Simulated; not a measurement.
# Bands, cutoff and cost in G0W0 for GaSe (layers cut from the bulk crystal)

Wanted: a G0W0 gap for GaSe (layers cut from the bulk crystal) that is converged in bands and cutoff, or an estimate of the limit.

Calculated with an electronic-structure code; G0W0 on PBE, plane waves, PAW.

## Step 1: The starting structure

The cell holds 4 atoms: 2 Se and 2 Ga. Cell: a = 3.773 Å, b = 3.773 Å, c = 32.800 Å, α = 90.0°, β = 90.0°, γ = 120.0°. It derives from GaSe. Vacuum lies along c.

The structure was relaxed with PBE-D3(BJ). The runs that relaxed it are not among those shown. The default PAW set here is soft_2. Its files were made with PBE. The Coulomb interaction is cut off across the vacuum.

## Step 2: 107 empty bands, screening to 24 eV

G0W0 replaces the xc potential by the self-energy, built once from these orbitals. Only a window of levels is corrected, while the sums run over the empty bands that the input names.

The input, input.yaml:

```yaml
crystal:
  lattice:
    - [3.7727289166, 0.0, 0.0]
    - [-1.8863644583, 3.2672790834, 0.0]
    - [0.0, 0.0, 32.8]
  atoms:
    - { symbol: Se, position: [0.0, 0.0, 0.426744837] }
    - { symbol: Ga, position: [0.3333333333, 0.6666666667, 0.4627196922] }
    - { symbol: Ga, position: [0.3333333333, 0.6666666667, 0.5372802721] }
    - { symbol: Se, position: [0.0, 0.0, 0.573255163] }
  periodic: [true, true, false]
kpoints:
  mp_grid: { grid: [6, 6, 1] }
hamiltonian:
  xc: pbe
scf:
  occupations: { method: fixed }
gw:
  n_empty_bands: 107
  ecut_chi: 24.0
  qp_bands: [v2, c2]
  qp_kpoints: band_edges
  screening: { model: contour_deformation }
```

On the command line:

```sh
$ dft run input.yaml --threads 3 --pin off --max-ram 92160MiB --backend cuda --events-out ev --progress --plain --runs-dir out --devices 1 --max-vram 13GiB
```

Numbers of over 12 decimals in the logs are rounded to 6 here.

Output:

```text
GPUs: using 1 of 1 available (devices: 1).
Engine: dft, x86_64-unknown-linux-gnu
Pseudopotentials: kind: paw
Pseudopotential: Se, paw, valence charge 16, recommended cutoff 420 eV (normal), Se.paw
Pseudopotential: Ga, paw, valence charge 13, recommended cutoff 420 eV (normal), Ga.paw
Functional definition: PBE
  parameter kappa = 0.804
  parameter beta = 0.066725
  exchange = pbe_x(kappa = kappa, mu = beta*pi^2/3)
  correlation = pbe_c(beta = beta)
device memory: the entry about to start is reckoned to put 3.9 GiB on a device that reports 34.6 GiB free (of which the cap on the GPU budget leaves the run 13.0 GiB)
GPU FFT provider: cuFFT
GPU libraries: cuBLAS 13.8.2, cuFFT 12.4.0, cuSOLVER 12.3.4
Crystal: 4 atoms, lattice volume = 404.311 Å³
Basis set: ecut = 420 eV, 7921 PW (Γ)
Bands: 35, of which v1, the nominal top of the filled ones, is band 29 counted from 1 (28 counted from 0)
Symmetry: 12 space group operations
Space group: P-6m2 (ITA 187), of the structure as read, at distance tolerance 7.4e-5 Å
k-points: 7 of 36 (time reversal used)
Non-local potential: Se, projectors of the file, l = 0: 2, l = 1: 2, l = 2: 3, l = 3: 1
Non-local potential: Ga, projectors of the file, l = 0: 2, l = 1: 2, l = 2: 3, l = 3: 1
PAW form: soft (Blöchl's): semilocal exchange-correlation on the pseudo side does not see the compensation charge
PAW one-centre angular grid: Se, 590 points (default); XC on 64 Gauss nodes
PAW one-centre angular grid: Ga, 590 points (default); XC on 64 Gauss nodes
Initial density: superposition of atomic densities (neutral atoms: chi_scale 0, normalization atom), corrected by the library's trained network
Initial wavefunctions: pseudopotential atomic-orbital guess
GPU buffer pool allocated for 164025 grid points (all kernels)
GPU transforms: local potential and band sums: pruned to the plane-wave sphere, on 25×25×225
Functional: x = pbe(κ = 0.804, μ = 0.219515), c = pbe(β = 0.066725)
SCF iter   1: F=—  HF=-18506.550534 eV  |F-HF|=—  |Δ(HF+E_count)|=         —  Δρ=8.48e-4  dr2=2.64e-3  ethr=1.77e-3  ⟨swp⟩=6.4  Hψ=957  notcnv=0  defer=27
preconditioner: auto → Resta (q_TF=auto, 1.974 Å⁻¹)  ε∞=1.6  [insulator: Δε(μ)=2.052 eV  Ē_g=14.477 eV  n_scr=50 (ndim 8)  ℏωp=11.4 eV  f_vac=0.745  ε∞_Penn≈1.6  vacuum switching on, ρ_ref=1.5e-2 e/Å³]
SCF iter   2: F=—  HF=-18506.547557 eV  |F-HF|=—  |Δ(HF+E_count)|=   2.98e-3  Δρ=3.88e-4  dr2=5.34e-4  ethr=4.55e-6  ⟨swp⟩=4.3  Hψ=703  notcnv=0  defer=28
SCF iter   3: F=—  HF=-18506.547853 eV  |F-HF|=—  |Δ(HF+E_count)|=   2.96e-4  Δρ=1.68e-4  dr2=3.50e-4  ethr=9.21e-7  ⟨swp⟩=2.0  Hψ=384  notcnv=0  defer=28
SCF iter   4: F=—  HF=-18506.547795 eV  |F-HF|=—  |Δ(HF+E_count)|=   5.78e-5  Δρ=4.71e-5  dr2=1.61e-5  ethr=6.04e-7  ⟨swp⟩=2.9  Hψ=411  notcnv=0  defer=28
SCF iter   5: F=—  HF=-18506.547799 eV  |F-HF|=—  |Δ(HF+E_count)|=   4.10e-6  Δρ=1.75e-5  dr2=1.35e-6  ethr=2.78e-8  ⟨swp⟩=2.9  Hψ=400  notcnv=0  defer=27
SCF iter   6: F=—  HF=-18506.547801 eV  |F-HF|=—  |Δ(HF+E_count)|=   1.97e-6  Δρ=6.95e-6  dr2=1.31e-7  ethr=2.33e-9  ⟨swp⟩=2.7  Hψ=394  notcnv=0  defer=27
SCF iter   7: F=-18506.547802 eV  HF=-18506.547802 eV  |F-HF|=2.05e-8  |Δ(HF+E_count)|=   5.32e-7  Δρ=1.25e-6  dr2=5.22e-9  ethr=1.72e-10  ⟨swp⟩=16.6  Hψ=1217  notcnv=0
SCF 1 converged in 7 iterations: F = -18506.547802 eV  dr2 = 5.22e-9
  greatest PAW one-centre occupation: 1.000 electrons in one spin orbital (limit 2), on the Se atom at site 0 (counted from 0), in its partial waves of l = 2
device memory: the entry about to start is reckoned to put 5.2 GiB (of the 5.3 GiB reckoned in all, the device holds 0.1 GiB already) on a device that reports 34.4 GiB free (of which the cap on the GPU budget leaves the run 13.0 GiB)
NSCF: frozen V_eff on 7 k-points
the band table was solved once the SCF had ended and its energy, with any forces and stress, was formed, with the checks that follow a solve (1308 applications of the Hamiltonian). They found nothing against the state; the energy, forces and stress were not computed again (output.eigenvalues in the input reference)
device memory: the entry about to start is reckoned to put 4.5 GiB on a device that reports 34.4 GiB free (of which the cap on the GPU budget leaves the run 13.0 GiB)
NSCF: frozen V_eff on 7 k-points
G₀W₀ screening: q 1/7
[... further progress lines ...]
SCF converged after 7 iterations
Free energy (F): -18506.547802 eV
Harris-Foulkes:  -18506.547802 eV  (|F-HF|=2.05e-8)
Internal energy: -18506.547802 eV  (E = F + TS)
E sigma→0 (E₀):  -18506.547802 eV
Fermi energy:    -5.837426 eV
--- Per-component energies (eV) ---
  E_band       = -1646.857589
  E_kinetic    = 467.344245
  E_local      = -154455.738719  (includes V_loc(G=0)·N_el)
  E_nonlocal   = -342.243627
  E_hartree    = 76689.587676
  E_xc         = -346.000690
  E_vxc        = -311.397644  (∫ρ·V_xc dr)
  E_paw        = -7799.937256  (= ΣΔE_a)
  E_vpaw       = -383.995460  (= ΣTr[D̂ρ^β])
  E_aug_tail   = -0.001392  (compensation charges beyond the density's cutoff)
  E_ewald      = 67280.441962
  E_smearing   = -0.000000  (= −TS)
  E_closure    = 0.000000  (closes the sum)
  Σ components = -18506.547802   (vs F -18506.547802, Δ=0.00e0)
--- Band table (eV; the first three rows and the last of 7) ---
  k-point 0: bands = [... 25 lower, -6.3529, -6.2277, -6.2277, -5.9248, -3.7894, -2.8106, -1.0246 (-1.0246°), -1.0246 (-1.0246°), ... 2 higher]
  k-point 1: bands = [... 25 lower, -7.5871, -6.7645, -6.5918, -5.8374, -2.7248, -2.4363, -1.0632 (-1.0632°), -0.6245 (-0.6245°), ... 2 higher]
  k-point 2: bands = [... 25 lower, -7.7914, -7.4075, -7.1777, -6.3637, -3.3198, -3.0769, -0.9481, -0.8616, ... 2 higher]
  k-point 6: bands = [... 25 lower, -9.2188, -7.9005, -7.3554, -7.1994, -3.2192, -2.4587, -1.1268, -0.2857, ... 2 higher]
  ° read free of the cell's end (the report's vacuum.weakly_bound_levels)
--- G₀W₀: contour deformation, 6 samples at zero and on the imaginary axis and 2 off it, 36 q-points, 107 empty bands' worth ---
  eigenvalues of the whole cell's RPA ε∞ on this k-mesh (on a slab, of 1 + 4πα/V) = 1.2000, 2.8709, 2.8709; static W/v taken at q = 0 is 0.531295
  bands read: the sum over 136 bands ends inside a degenerate multiplet in 1 slot, whose members it reads at an even weight; the widest, k=0: bands 136 to 137 (counted from 1) at 1/2 each
  gw.qp_kpoints: band_edges: 7 of 7 stored k-points solved, in 1 pass; an edge of the gap read off the rows below is read off those points alone
    ik  band        ε_KS         Σx   Σc(E_QP)       V_xc       Z   E_QP_lin       E_QP  E_QP is
     0    28     -6.2277   -18.2913     2.1402   -16.0035  0.7634    -6.3757    -6.3753  root
     0    29     -5.9248   -15.6468     1.7882   -13.5592  0.7656    -6.2259    -6.2241  root
     0    30     -3.7894   -10.1221    -2.6837   -13.9678  0.7895    -2.5996    -2.6274  root
     0    31     -2.8106    -8.8853    -3.1247   -13.1739  0.7862    -1.6170    -1.6468  root
     1    28     -6.5918   -18.0382     2.2203   -15.6237  0.7594    -6.7868    -6.7860  root
     1    29     -5.8374   -16.0128     1.8425   -13.9245  0.7663    -6.0845    -6.0833  root
     1    30     -2.7248   -10.5995    -2.8570   -14.7625  0.7776    -1.3748    -1.4188  root
     1    31     -2.4363    -7.6180    -3.2003   -11.8060  0.7804    -1.4251    -1.4487  root
     2    28     -7.1777   -17.7794     2.3935   -15.1275  0.7519    -7.4376    -7.4360  root
     2    29     -6.3637   -16.0887     1.9441   -13.9020  0.7607    -6.6074    -6.6062  root
     2    30     -3.3198    -7.5564    -2.9342   -11.2554  0.7849    -2.5430    -2.5550  root
     2    31     -3.0769    -9.8266    -2.8779   -13.9263  0.7792    -1.8193    -1.8549  root
     3    28     -7.4248   -17.6973     2.4713   -14.9454  0.7485    -7.7073    -7.7053  root
     3    29     -7.1084   -15.5283     2.0760   -13.1079  0.7518    -7.4558    -7.4529  root
     3    30     -3.5384    -9.7029    -2.7468   -13.6134  0.7827    -2.3451    -2.3747  root
     3    31     -3.4308    -8.0269    -2.8848   -11.6426  0.7834    -2.6891    -2.6999  root
     4    28     -7.5089   -17.3306     2.3943   -14.6354  0.7467    -7.8122    -7.8098  root
     4    29     -6.0460   -16.3173     1.9275   -14.1728  0.7639    -6.2640    -6.2630  root
     4    30     -2.3463    -7.9384    -3.0633   -11.8562  0.7757    -1.4736    -1.4918  root
     4    31     -2.2408   -11.0529    -3.0316   -15.5161  0.7670    -0.7469    -0.8093  root
     5    28     -7.3968   -17.0583     2.6487   -14.0610  0.7334    -7.7494    -7.7454  root
     5    29     -6.8401   -15.9190     2.0638   -13.5703  0.7558    -7.1269    -7.1251  root
     5    30     -2.8356    -7.9739    -2.9373   -11.6312  0.7775    -2.1043    -2.1157  root
     5    31     -2.6850   -10.1876    -2.9017   -14.3899  0.7748    -1.3402    -1.3845  root
     6    28     -7.3554   -15.5531     2.1207   -13.1383  0.7550    -7.6515    -7.6495  root
     6    29     -7.1994   -17.1941     2.6244   -14.2444  0.7369    -7.5277    -7.5246  root
     6    30     -3.2192    -7.0505    -2.9313   -10.5905  0.7817    -2.6030    -2.6105  root
     6    31     -2.4587   -10.0659    -3.0179   -14.4081  0.7732    -1.0862    -1.1343  root
```

Elapsed: 20 s, on 1 × NVIDIA H100 80GB HBM3 (shared by 6 runs) with 3 threads of AMD EPYC 7R13 (Zen 3), shared host; peak memory 1.3 GiB; 33 s of CPU time.

Reading the cycles: dr2 is the Hartree energy of the density residual (eV), the measure of convergence; HF is the Harris–Foulkes estimate of the energy, which meets the free energy F at convergence.

Numbers from this step:

```
bands summed                                 : 136
plane waves in the screening matrix          : 129
q-points in the mesh                         : 36
G0W0 gap on the mesh                         : 3.383 eV
k of the valence top                         : 0, 0.1667, 0
k of the conduction bottom                   : 0, -0.5, 0
starting gap on the mesh                     : 2.048 eV
Z at the valence top                         : 0.7663
Z at the conduction bottom                   : 0.7834
least direct G0W0 gap on the computed points : 3.597 eV
```

The gap on the mesh goes from 2.05 eV to 3.38 eV, a correction of +1.34 eV, though a band edge has moved to another state.

## Step 3: 305 empty bands, screening to 48 eV

Another rung: the empty bands reach about as high as the screening cutoff, so the two stay in balance.

input.yaml, as its differences from that of step 2:

```diff
@@ -18,4 +18,4 @@
 gw:
-  n_empty_bands: 107
-  ecut_chi: 24.0
+  n_empty_bands: 305
+  ecut_chi: 48.0
   qp_bands: [v2, c2]
```

Output:

```text
GPUs: using 1 of 1 available (devices: 1).
[...]
GPU FFT provider: cuFFT
GPU libraries: cuBLAS 13.8.2, cuFFT 12.4.0, cuSOLVER 12.3.4
Crystal: 4 atoms, lattice volume = 404.311 Å³
Basis set: ecut = 420 eV, 7921 PW (Γ)
Bands: 35, of which v1, the nominal top of the filled ones, is band 29 counted from 1 (28 counted from 0)
Symmetry: 12 space group operations
[...]
k-points: 7 of 36 (time reversal used)
[...]
GPU buffer pool allocated for 164025 grid points (all kernels)
[...]
SCF iter   1: F=—  HF=-18506.550534 eV  |F-HF|=—  |Δ(HF+E_count)|=         —  Δρ=8.48e-4  dr2=2.64e-3  ethr=1.77e-3  ⟨swp⟩=6.4  Hψ=957  notcnv=0  defer=27
[...]
SCF iter   7: F=-18506.547802 eV  HF=-18506.547802 eV  |F-HF|=2.05e-8  |Δ(HF+E_count)|=   5.32e-7  Δρ=1.25e-6  dr2=5.22e-9  ethr=1.72e-10  ⟨swp⟩=16.6  Hψ=1217  notcnv=0
SCF 1 converged in 7 iterations: F = -18506.547802 eV  dr2 = 5.22e-9
[...]
NSCF: frozen V_eff on 7 k-points
[...]
G₀W₀ screening: q 1/7
[... further progress lines ...]
SCF converged after 7 iterations
Free energy (F): -18506.547802 eV
[...]
Internal energy: -18506.547802 eV  (E = F + TS)
E sigma→0 (E₀):  -18506.547802 eV
Fermi energy:    -5.837426 eV
[...]
--- Band table (eV; the first three rows and the last of 7) ---
  k-point 0: bands = [... 25 lower, -6.3529, -6.2277, -6.2277, -5.9248, -3.7894, -2.8106, -1.0246 (-1.0246°), -1.0246 (-1.0246°), ... 2 higher]
  k-point 1: bands = [... 25 lower, -7.5871, -6.7645, -6.5918, -5.8374, -2.7248, -2.4363, -1.0632 (-1.0632°), -0.6245 (-0.6245°), ... 2 higher]
  k-point 2: bands = [... 25 lower, -7.7914, -7.4075, -7.1777, -6.3637, -3.3198, -3.0769, -0.9481, -0.8616, ... 2 higher]
  k-point 6: bands = [... 25 lower, -9.2188, -7.9005, -7.3554, -7.1994, -3.2192, -2.4587, -1.1268, -0.2857, ... 2 higher]
  ° read free of the cell's end (the report's vacuum.weakly_bound_levels)
[...]
0    28     -6.2277   -18.2913     1.8468   -16.0035  0.7555    -6.6727    -6.6687  root
     0    29     -5.9248   -15.6468     1.5242   -13.5592  0.7582    -6.4947    -6.4881  root
     0    30     -3.7894   -10.1221    -2.9597   -13.9678  0.7817    -2.8891    -2.9035  root
     0    31     -2.8106    -8.8853    -3.4371   -13.1739  0.7797    -1.9435    -1.9591  root
     1    28     -6.5918   -18.0382     1.9335   -15.6237  0.7520    -7.0778    -7.0728  root
     1    29     -5.8374   -16.0128     1.5477   -13.9245  0.7586    -6.3840    -6.3781  root
     1    30     -2.7248   -10.5995    -3.1807   -14.7625  0.7695    -1.7204    -1.7425  root
     1    31     -2.4363    -7.6180    -3.4865   -11.8060  0.7751    -1.7239    -1.7349  root
[...]
6    28     -7.3554   -15.5531     1.8107   -13.1383  0.7487    -7.9686    -7.9595  root
     6    29     -7.1994   -17.1941     2.3652   -14.2444  0.7303    -7.7945    -7.7838  root
     6    30     -3.2192    -7.0505    -3.1235   -10.5905  0.7785    -2.7994    -2.8026  root
     6    31     -2.4587   -10.0659    -3.3492   -14.4081  0.7658    -1.4419    -1.4657  root
```

Elapsed: 33 s, on 1 × NVIDIA H100 80GB HBM3 (shared by 6 runs) with 3 threads; peak memory 1.6 GiB.

Numbers from this step:

```
bands summed                                 : 334
plane waves in the screening matrix          : 301
q-points in the mesh                         : 36
G0W0 gap on the mesh                         : 3.457 eV
k of the valence top                         : 0, 0.1667, 0
k of the conduction bottom                   : 0, -0.5, 0
starting gap on the mesh                     : 2.048 eV
Z at the valence top                         : 0.7586
Z at the conduction bottom                   : 0.7788
least direct G0W0 gap on the computed points : 3.585 eV
```

Against the run with 6×6×1 mesh, 107 empty bands, screening to 24 eV, the gap moves by +0.07 eV.

## Step 4: 656 empty bands, screening to 80 eV

input.yaml, as its differences from that of step 3:

```diff
@@ -17,5 +17,6 @@
   occupations: { method: fixed }
+  convergence: { dr2_threshold: 1.0e-10 }
 gw:
-  n_empty_bands: 305
-  ecut_chi: 48.0
+  n_empty_bands: 656
+  ecut_chi: 80.0
   qp_bands: [v2, c2]
```

Output:

```text
GPUs: using 1 of 1 available (devices: 1).
[...]
GPU FFT provider: cuFFT
GPU libraries: cuBLAS 13.8.2, cuFFT 12.4.0, cuSOLVER 12.3.4
Crystal: 4 atoms, lattice volume = 404.311 Å³
Basis set: ecut = 420 eV, 7921 PW (Γ)
Bands: 35, of which v1, the nominal top of the filled ones, is band 29 counted from 1 (28 counted from 0)
Symmetry: 12 space group operations
[...]
k-points: 7 of 36 (time reversal used)
[...]
1    31     -2.4364    -7.6180    -3.6569   -11.8059  0.7748    -1.8994    -1.9054  root
[...]
6    28     -7.3555   -15.5531     1.5901   -13.1383  0.7478    -8.1978    -8.1802  root
     6    29     -7.1994   -17.1941     2.1444   -14.2444  0.7274    -8.0260    -8.0047  root
     6    30     -3.2193    -7.0505    -3.2285   -10.5905  0.7784    -2.9059    -2.9077  root
     6    31     -2.4588   -10.0659    -3.5979   -14.4081  0.7643    -1.7022    -1.7145  root
[key lines of the parts left out:]
SCF converged after 9 iterations
Free energy (F): -18506.547802 eV
Fermi energy:    -5.837480 eV
```

It took 35 s on 1 × NVIDIA H100 80GB HBM3 (shared by 6 runs) with 3 threads; peak memory 2.4 GiB; 43 s of CPU time.

This step gave:

```
bands summed                                 : 685
plane waves in the screening matrix          : 665
G0W0 gap on the mesh                         : 3.490 eV
k of the valence top                         : 0, 0.1667, 0
k of the conduction bottom                   : 0, 0, 0
starting gap on the mesh                     : 2.048 eV
least direct G0W0 gap on the computed points : 3.582 eV
```

Against the run with 6×6×1 mesh, 305 empty bands, screening to 48 eV, the gap moves by +0.03 eV.

## Step 5: 1206 empty bands, screening to 120 eV

input.yaml, as its differences from that of step 4:

```diff
@@ -17,6 +17,5 @@
   occupations: { method: fixed }
-  convergence: { dr2_threshold: 1.0e-10 }
 gw:
-  n_empty_bands: 656
-  ecut_chi: 80.0
+  n_empty_bands: 1206
+  ecut_chi: 120.0
   qp_bands: [v2, c2]
```

Output:

```text
GPUs: using 1 of 1 available (devices: 1).
[...]
GPU FFT provider: cuFFT
GPU libraries: cuBLAS 13.8.2, cuFFT 12.4.0, cuSOLVER 12.3.4
Crystal: 4 atoms, lattice volume = 404.311 Å³
Basis set: ecut = 420 eV, 7921 PW (Γ)
Bands: 35, of which v1, the nominal top of the filled ones, is band 29 counted from 1 (28 counted from 0)
Symmetry: 12 space group operations
[...]
k-points: 7 of 36 (time reversal used)
[...]
1    31     -2.4363    -7.6180    -3.7656   -11.8060  0.7748    -2.0104    -2.0140  root
[...]
6    28     -7.3554   -15.5531     1.4579   -13.1383  0.7477    -8.3374    -8.3123  root
     6    29     -7.1994   -17.1941     1.9962   -14.2444  0.7264    -8.1830    -8.1529  root
     6    30     -3.2192    -7.0505    -3.3005   -10.5905  0.7783    -2.9786    -2.9797  root
     6    31     -2.4587   -10.0659    -3.7636   -14.4081  0.7639    -1.8731    -1.8801  root
[key lines of the parts left out:]
SCF converged after 7 iterations
Free energy (F): -18506.547802 eV
Fermi energy:    -5.837426 eV
```

Wall time 1.9 min (1 × NVIDIA H100 80GB HBM3 (shared by 6 runs) with 3 threads); peak memory 4.2 GiB.

This step gave:

* bands summed: 1235
* plane waves in the screening matrix: 1229
* G0W0 gap on the mesh: 3.472 eV
* k of the valence top: 0, 0.1667, 0
* k of the conduction bottom: 0, 0, 0
* starting gap on the mesh: 2.048 eV
* least direct G0W0 gap on the computed points: 3.555 eV

Against the run with 6×6×1 mesh, 656 empty bands, screening to 80 eV, the gap moves by −0.019 eV.

(Continued in part 2 of 2.)

[Paths, hosts, dates, memory and timing lines, banners, echoed tables and standing remarks are left out of the program output.]

[Logs are printed without paths, hosts, clocks, repeated set-up lines and the standing remarks that a program may print on its own settings, such as how far it seeks lower states.]

[Runs of the session that timed out or met a known fault of the program may be left out.]

[Cells called generated may have been cut or substituted from an entry of the Crystallography Open Database or the Materials Project.]

[Hosts, paths, dates, database ids (printed as entryN), source tags and the programs' standing remarks are cut or masked in the printed files.]
